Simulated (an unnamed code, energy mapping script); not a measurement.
# EuO: energy mapping under RPBE+U (6 eV), part 2 of 2

How strongly do the moments of EuO couple under RPBE+U (6 eV)? The plan is to run several orders and fit a Heisenberg model.

RPBE with U = 6 eV on Eu f, ortho-atomic projectors; plane waves, U on orthogonalised atomic orbitals unless named otherwise, collinear spin, no spin–orbit coupling.

So far. Step 10 (Order 8: uncompensated ++−, cell D of 6 atoms): The run ends ferrimagnetic, 21.15 meV a magnetic atom above the parallel order of its cell. Step 11 (Run 9 (parallel; cell E, 6 atoms)): The run ends ferromagnetic. For each magnetic atom its energy differs from the parallel run of the first cell by 0.03 meV, an error that one common reference would have brought in.

**12. Uncompensated ++− start in cell E (6 atoms)**

This order reverses 4 of the 12 neighbours at 3.64 Å, 4 of the 6 neighbours at 5.14 Å and 12 of the 24 neighbours at 6.30 Å, counted for an average magnetic atom.

File input.yaml:

```yaml
crystal:
  lattice:
    - [0.0, 2.57195, 2.57195]
    - [-2.57195, 0.0, -2.57195]
    - [-5.1439, -5.1439, 5.1439]
  atoms:
    - { symbol: Eu, position: [0.0, 0.0, 0.0], spin: 7.0 }
    - { symbol: Eu, position: [0.333333333, 0.666666667, 0.666666667], spin: 7.0 }
    - { symbol: Eu, position: [0.666666667, 0.333333333, 0.333333333], spin: -7.0 }
    - { symbol: O, position: [0.666666667, 0.333333333, 0.833333333] }
    - { symbol: O, position: [0.0, 0.0, 0.5] }
    - { symbol: O, position: [0.333333333, 0.666666667, 0.166666667] }
magnetization:
  spin_polarized: true
kpoints:
  mp_grid: { grid: [8, 8, 3] }
hamiltonian:
  xc: rpbe
  hubbard:
    sites:
      - { species: Eu, l: f, u_eff: 6.0 }
      - { site: 0, l: f, u_eff: 6.0, starting_ns: [{ spin: up, occupation_matrix: eu1_major }, { spin: down, occupation_matrix: eu1_minor }] }
      - { site: 1, l: f, u_eff: 6.0, starting_ns: [{ spin: up, occupation_matrix: eu1_major }, { spin: down, occupation_matrix: eu1_minor }] }
      - { site: 2, l: f, u_eff: 6.0, starting_ns: [{ spin: up, occupation_matrix: eu1_minor }, { spin: down, occupation_matrix: eu1_major }] }
    projectors: ortho-atomic
    occupation_matrices:
      eu1_major:
        matrix:
          - [0.99, 0.0, 0.0, 0.0, 0.0, 0.0, 0.0]
          - [0.0, 0.992, 0.0, 0.0, 0.0, 0.002, 0.0]
          - [0.0, 0.0, 0.992, 0.0, 0.0, 0.0, -0.002]
          - [0.0, 0.0, 0.0, 0.994, 0.0, 0.0, 0.0]
          - [0.0, 0.0, 0.0, 0.0, 0.988, 0.0, 0.0]
          - [0.0, 0.002, 0.0, 0.0, 0.0, 0.991, 0.0]
          - [0.0, 0.0, -0.002, 0.0, 0.0, 0.0, 0.991]
      eu1_minor:
        matrix:
          - [0.005, 0.0, 0.0, 0.0, 0.0, 0.0, 0.0]
          - [0.0, 0.003, 0.0, 0.0, 0.0, -0.001, 0.0]
          - [0.0, 0.0, 0.003, 0.0, 0.0, 0.0, 0.001]
          - [0.0, 0.0, 0.0, 0.002, 0.0, 0.0, 0.0]
          - [0.0, 0.0, 0.0, 0.0, 0.001, 0.0, 0.0]
          - [0.0, -0.001, 0.0, 0.0, 0.0, 0.003, 0.0]
          - [0.0, 0.0, 0.001, 0.0, 0.0, 0.0, 0.003]
scf:
  occupations: { method: fermi_dirac, width: 0.05 }
output:
  eigenvalues: true
```

Started as:

```bash
$ dft run input.yaml --threads 4 --pin off --max-ram 8192MiB --backend cpu --events-out ev --progress --plain --runs-dir out
```

It took 18 s on 4 threads of Arm Neoverse V1, shared host; peak memory 0.85 GiB.

The run ends ferrimagnetic, 14.84 meV a magnetic atom above the parallel order of its cell.

**13. Mapping onto a Heisenberg model**

Each energy difference is a sum of couplings weighted by the pairs that the order reverses. A few near shells are fitted to the differences by least squares. Energies are those extrapolated to zero occupation width, not the free energies F.

The orders that converged (zero: parallel moments in the same cell):

| order | atoms | energy (meV a magnetic atom) | moments (μB) | moments kept as typed | opposed neighbours at 3.64, 5.14, 6.30 Å |
| --- | --- | --- | --- | --- | --- |
| parallel in cell A | 4 | 0.00 | 6.77 | yes | 0, 0, 0 |
| compensated +− in cell A | 4 | 21.72 | 6.76 | yes | 6, 6, 12 |
| parallel in cell B | 4 | 0.00 | 6.77 | yes | 0, 0, 0 |
| compensated +− in cell B | 4 | 22.80 | 6.76 | yes | 8, 0, 16 |
| parallel in cell C | 6 | 0.00 | 6.77 | yes | 0, 0, 0 |
| uncompensated ++− in cell C | 6 | 16.41 | 6.76 to 6.76 | yes | 5.33, 1.33, 16 |
| parallel in cell D | 6 | 0.00 | 6.77 | yes | 0, 0, 0 |
| uncompensated ++− in cell D | 6 | 21.15 | 6.76 to 6.76 | yes | 6.67, 2.67, 8 |
| parallel in cell E | 6 | 0.00 | 6.77 | yes | 0, 0, 0 |
| uncompensated ++− in cell E | 6 | 14.84 | 6.76 | yes | 4, 4, 12 |

Couplings from the energies, with E = −Σ J e·e over ordered pairs:

| pair | distance (Å) | neighbours | J (meV) |
| --- | --- | --- | --- |
| Eu–Eu | 3.64 | 12 | 1.40 |
| Eu–Eu | 5.14 | 6 | 0.393 |
| Eu–Eu | 6.30 | 24 | 0.0108 |
| Eu–Eu | 7.28 | 12 | 0.0154 |

Adding the shell at 8.13 Å gives 1.4, 0.39, 0.0088, 0.018 and 0.0094 meV and a mean-field temperature of 152 K, an exact solve that tests nothing.

In mean field these couplings order at 152 K, at q = 0 (the pattern repeats with the chemical cell).

**14. Finite temperature**

Mean field ignores fluctuations and overstates the ordering temperature, so the model is also sampled. The heat capacity peaks where order sets in.

Classical unit spins with these couplings on 8×8×8 copies of a cell that holds the lowest order (512 spins), heat-bath sweeps, cooled from random directions, 831 sweeps to settle and 2493 measured at each temperature, averaged over 4 runs.

| T (K) | order along the lowest pattern | net moment | heat capacity (k_B a spin) |
| --- | --- | --- | --- |
| 18.2 | 0.95 | 0.95 | 1.00 |
| 31.1 | 0.91 | 0.91 | 1.05 |
| 50.5 | 0.85 | 0.85 | 1.21 |
| 63.4 | 0.81 | 0.81 | 1.30 |
| 76.4 | 0.75 | 0.75 | 1.37 |
| 95.8 | 0.65 | 0.65 | 1.64 |
| 109 | 0.55 | 0.55 | 2.01 |
| 115 | 0.49 | 0.49 | 2.12 |
| 122 | 0.40 | 0.40 | 2.16 |
| 135 | 0.22 | 0.22 | 1.16 |
| 154 | 0.12 | 0.12 | 0.36 |
| 167 | 0.10 | 0.10 | 0.24 |

The smoothed heat capacity peaks at 117 K.

**15. Against another level**

The first set of orders, under PBE+U (6 eV), took 15 min of CPU time summed over its finished orders (seed run apart), these 15 min.

| quantity | this set | first set |
| --- | --- | --- |
| J at 3.64 Å, meV | 1.40 | 1.30 |
| J at 5.14 Å, meV | 0.393 | 0.382 |
| J at 6.30 Å, meV | 0.0108 | 0.00288 |
| J at 7.28 Å, meV | 0.0154 | 0.0156 |
| ordering temperature, mean field, K | 152 | 140 |
| heat-capacity peak, Monte Carlo, K | 117 | 109 |

The coupling that led in the first set goes from 1.30 to 1.40 meV.

**16. What came out**

| Quantity | Value |
| --- | --- |
| lowest order tried | parallel |
| largest fitted value, Eu–Eu at 3.64 Å | 1.40 meV |
| ordering temperature, mean field | 152 K |
| heat-capacity peak, Monte Carlo | 117 K |

Of the orders tried, EuO prefers parallel moments under RPBE+U (6 eV), and the heat capacity of the fitted model peaks near 117 K (Monte Carlo, classical spins). The coupling at 3.64 Å is 1.1 times that of the first set, at 1.0 times the CPU time. The largest fitted coupling is the Eu–Eu pair at 3.64 Å, ferromagnetic at 1.4 meV, across a ligand at about 90°. The orders also reverse pairs at 8.13 Å, which are not fitted, so the fitted values hold their part too. With 5 differences for 4 couplings the fit misses by 0.12 meV at most, a small part of the spread. In the fitted orders moments change by up to 0.21 % against the parallel run of the same cell, so their size stays put. Monte Carlo puts the peak at 0.77 of the mean-field temperature, since mean field leaves out fluctuations. In tests on simple cubic and body-centred models such peaks lay 5 to 6 % under the bulk value. The parallel order holds 7 μB a magnetic atom, spin 3.5; the common factor (S+1)/S would raise the classical 117 K to 151 K, a correction that often overshoots. The classical value and the one scaled by (S+1)/S differ by a factor of 1.3, so closeness of either to the measured temperature is partly a matter of convention.

Computed beside measured:

| quantity | measured | RPBE+U (6 eV), Monte Carlo | RPBE+U (6 eV), Monte Carlo × (S+1)/S |
| --- | --- | --- | --- |
| ordering temperature (spin model) (K) | 69 | 117 (+70.1 %) | 151 (+118.8 %) |

Measured values from arxiv:1611.07465 (2016).

Verdict: The ordering temperature is off by +70.1 % at RPBE+U (6 eV), Monte Carlo: a clear miss. No cell relaxation is part of this session.

[Logs and program files are shortened in this print: banners, set-up blocks, solver, clock and traceback lines can be left out without a mark of their own.]

[Logs are printed without paths, hosts, clocks, repeated set-up lines and the standing remarks that a program may print on its own settings, such as how far it seeks lower states.]

[Hosts, paths, dates, database ids (printed as entryN), source tags and the programs' standing remarks are cut or masked in the printed files.]

[Where a cell is said to come from a database of computed structures, the database is the Materials Project.]
